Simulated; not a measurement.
# Magnetic state of hypothetical Mn3AlP from several starts, part 2 of 2

Wanted: the moments of hypothetical Mn3AlP and the energy of each order that was tried.

Plane-wave spin-polarised DFT; first run at PBE; each input names its own settings.

So far, largest site moment (μB): step 4 (order 1, typed as ferro +++) 1.03; step 5 (order 2, typed as antiferro q=(1/2,1/2,1/2) +−+−+−) 1.39.

In doubt: couplings from runs with rigid moments are approximate, which bears on exchange couplings and what follows from them.

**6. Order 3, typed as antiferro q=(0,0,1/2) +−+−−+**

Level of this step: PBE; plane-wave spin-polarised DFT, collinear, default PAW files, self-consistent single point.

A self-consistent run from these starting moments shows which magnetic state they lead to.

The cell is doubled to 10 atoms to hold this order.

This run holds the same structure in another cell (a 8.236 → 4.118 Å, b 5.823 → 4.118 Å, c 5.823 → 8.236 Å, α 60.0 → 90.0°, β 45.0 → 90.0°, γ 45.0 → 90.0°).

The input, input.yaml:

```yaml
crystal:
  lattice:
    - [4.11777541, 0.0, 0.0]
    - [0.0, 4.11777541, 0.0]
    - [0.0, 0.0, 8.23555082]
  atoms:
    - { symbol: Al, position: [0.0, 0.0, 0.0] }
    - { symbol: Al, position: [0.0, 0.0, 0.5] }
    - { symbol: Mn, position: [0.5, 0.5, 0.0], spin: 3.5 }
    - { symbol: Mn, position: [0.5, 0.5, 0.5], spin: -3.5 }
    - { symbol: Mn, position: [0.5, 0.0, 0.25], spin: 3.5 }
    - { symbol: Mn, position: [0.5, 0.0, 0.75], spin: -3.5 }
    - { symbol: Mn, position: [0.0, 0.5, 0.25], spin: -3.5 }
    - { symbol: Mn, position: [0.0, 0.5, 0.75], spin: 3.5 }
    - { symbol: P, position: [0.5, 0.5, 0.25] }
    - { symbol: P, position: [0.5, 0.5, 0.75] }
magnetization:
  spin_polarized: true
kpoints:
  mp_grid: { grid: [12, 12, 6] }
hamiltonian:
  xc: pbe
scf:
  occupations: { method: fermi_dirac, width: 0.05 }
  lower_state_search: "off"
checkpoint:
  write: ground.run
  compress: false
  write_wavefunctions: false
  write_every: 100000
```

Run with:

```
$ dft run input.yaml --threads 2 --pin off --max-ram 5120MiB --backend cpu --events-out ev --progress --plain --runs-dir out
```

Numbers of over 12 decimals in the logs are rounded to 6 here.

Log:

```text
[...]
Crystal: 10 atoms, lattice volume = 139.643 Å³
Basis set: ecut = 420 eV, 2763 PW (Γ)
Bands: 77, of which v1, the nominal top of the filled ones, is band 53 counted from 1 (52 counted from 0)
Symmetry: 8 space group operations
[...]
k-points: 112 of 864 (time reversal used)
[...]
Starting moments: Σ|m| = 21 μB on 6 of 10 sites
[...]
Free energy (F): -25977.783415 eV
[...]
Internal energy: -25977.707022 eV  (E = F + TS)
E sigma→0 (E₀):  -25977.745218 eV
Entropy (-TS):   -0.076393 eV (-7.639 meV/atom)
Fermi energy:    13.130962 eV
[...]
[key lines of the parts left out:]
SCF converged after 20 iterations
Magnetization: 0.0000 μB (53.0000 up, 53.0000 down)
```

The job ended after 2.4 min (2 threads of Arm Neoverse V2, shared host; peak memory 1.4 GiB).

Site moment by atom:

```csv
atom,site moment (μB)
Al1,-0.04
Al2,0.04
Mn3,1.25
Mn4,-1.25
Mn5,1.82
Mn6,-1.82
Mn7,-1.82
Mn8,1.82
P9,0.00
P10,0.00
```

The run ends antiferromagnetic, with moments up to 1.82 μB, 8.12 meV an atom below the first run in free energy.

**7. Start 4: antiferro q=(0,0,1/2) +−+−+−**

The cell is doubled to 10 atoms to hold this order.

Changes to input.yaml since step 6:

```diff
@@ -12,4 +12,4 @@
     - { symbol: Mn, position: [0.5, 0.0, 0.75], spin: -3.5 }
-    - { symbol: Mn, position: [0.0, 0.5, 0.25], spin: -3.5 }
-    - { symbol: Mn, position: [0.0, 0.5, 0.75], spin: 3.5 }
+    - { symbol: Mn, position: [0.0, 0.5, 0.25], spin: 3.5 }
+    - { symbol: Mn, position: [0.0, 0.5, 0.75], spin: -3.5 }
     - { symbol: P, position: [0.5, 0.5, 0.25] }
```

Log:

```text
[...]
Crystal: 10 atoms, lattice volume = 139.643 Å³
Basis set: ecut = 420 eV, 2763 PW (Γ)
Bands: 77, of which v1, the nominal top of the filled ones, is band 53 counted from 1 (52 counted from 0)
Symmetry: 8 space group operations
[...]
k-points: 112 of 864 (time reversal used)
[...]
Starting moments: Σ|m| = 21 μB on 6 of 10 sites
[...]
Per-site moments (μB) at R_I (Å): [(-0.033715, 1.201079), (0.033715, 1.201079), (1.760530, 0.849291), (-1.760530, 0.849291), (1.321814, 0.849291), (-1.321814, 0.849291), (1.321814, 0.849291), (-1.321814, 0.849291), (-0.039891, 0.849291), (0.039891, 0.849291)]
Free energy (F): -25977.765260 eV
[...]
Internal energy: -25977.688719 eV  (E = F + TS)
E sigma→0 (E₀):  -25977.726990 eV
Entropy (-TS):   -0.076540 eV (-7.654 meV/atom)
Fermi energy:    13.053959 eV
[...]
[key lines of the parts left out:]
SCF converged after 16 iterations
Magnetization: 0.0000 μB (53.0000 up, 53.0000 down)
```

The job ended after 95 s (2 threads; peak memory 1.4 GiB; 3.2 min of CPU time).

The run ends antiferromagnetic, with moments up to 1.76 μB, 6.31 meV an atom below the first run in free energy.

**8. Ranking**

Lowest of the starts tried; no proof of the ground state. Ranking, by row:

```csv
typed order,final state,order kept,energy over the lowest (meV an atom),energy (meV a magnetic atom),largest moment (μB),net moment (μB a cell),atoms
"antiferro q=(1/2,1/2,1/2) +-+-+-",antiferromagnetic,yes,0,0,1.391,0,10
"antiferro q=(0,0,1/2) +-+--+",antiferromagnetic,yes,7.216,12.03,1.821,0,10
"antiferro q=(0,0,1/2) +-+-+-",antiferromagnetic,yes,9.031,15.05,1.761,0,10
ferro +++,ferromagnetic,yes,15.34,25.57,1.025,3.182,5
```

**9. Check by the couplings**

Couplings from a run on the lowest state (rigid moments), for some of the shells:

```csv
pair,distance (Å),mean J (meV),range within the shell (meV)
Mn–Mn,2.91,-1.42,2.9
Mn–Mn,4.12,-1.91,1.9
Mn–Mn,5.04,0.531,2.1
Mn–Mn,5.82,1.36,3.5
Mn–Mn,6.51,-0.304,0.12
```

With E = −Σ J e·e over ordered pairs, summed pair by pair out to 7.13 Å, the orders cost (meV a magnetic atom):

```csv
typed order,self-consistent,from the couplings
"antiferro q=(1/2,1/2,1/2) +-+-+-",0.0,0.0
"antiferro q=(0,0,1/2) +-+--+",12.0,25.9
"antiferro q=(0,0,1/2) +-+-+-",15.1,42.4
ferro +++,25.6,36.8
```

**10. Results**

| Item | Value |
| --- | --- |
| lowest state found | antiferromagnetic (typed antiferro q=(1/2,1/2,1/2) +−+−+−) |
| largest site moment in that state | 1.39 μB |
| net moment a cell in that state | 0 μB |
| next state | antiferromagnetic, 12.0 meV a magnetic atom higher |

Of the runs that finished, the antiferromagnetic state from the start «antiferro q=(1/2,1/2,1/2) +−+−+−» lies lowest, with moments up to 1.39 μB, 12 meV a magnetic atom below the next, another antiferromagnetic state. A coupling run on the lowest state with moments reads a negative rotation (-8.4 meV a cell at q = (0.00, 0.00, 0.00) of its cell, a point of a coarse mesh), so another order, collinear or not, may lie lower; for orders in the ranking the self-consistent energies outweigh this reading. The couplings rank the orders otherwise than the self-consistent runs; why was not tested. These are free energies at a smearing of 0.05 eV. Over both relaxations the volume changed by +9.7 %. The shortest Mn–Mn distance went from 2.82 to 2.91 Å.

Caveats: Only free energies at a smearing of 0.05 eV are compared; with states at the Fermi level the differences shift at zero width. Only the starts of this study were tried; further patterns, canted and longer-period orders are not in the ranking. The program's own search for lower states was off in the run that this rests on. The compound is invented; its stability against other structures was not tested.

[Logs and program files are shortened in this print: banners, set-up blocks, solver, clock and traceback lines can be left out without a mark of their own.]

[Logs are printed without paths, hosts, clocks, repeated set-up lines and the standing remarks that a program may print on its own settings, such as how far it seeks lower states.]

[Hosts, paths, dates, database ids (printed as entryN), source tags and the programs' standing remarks are cut or masked in the printed files.]

[Where a cell is said to come from a database of computed structures, the database is the Materials Project.]
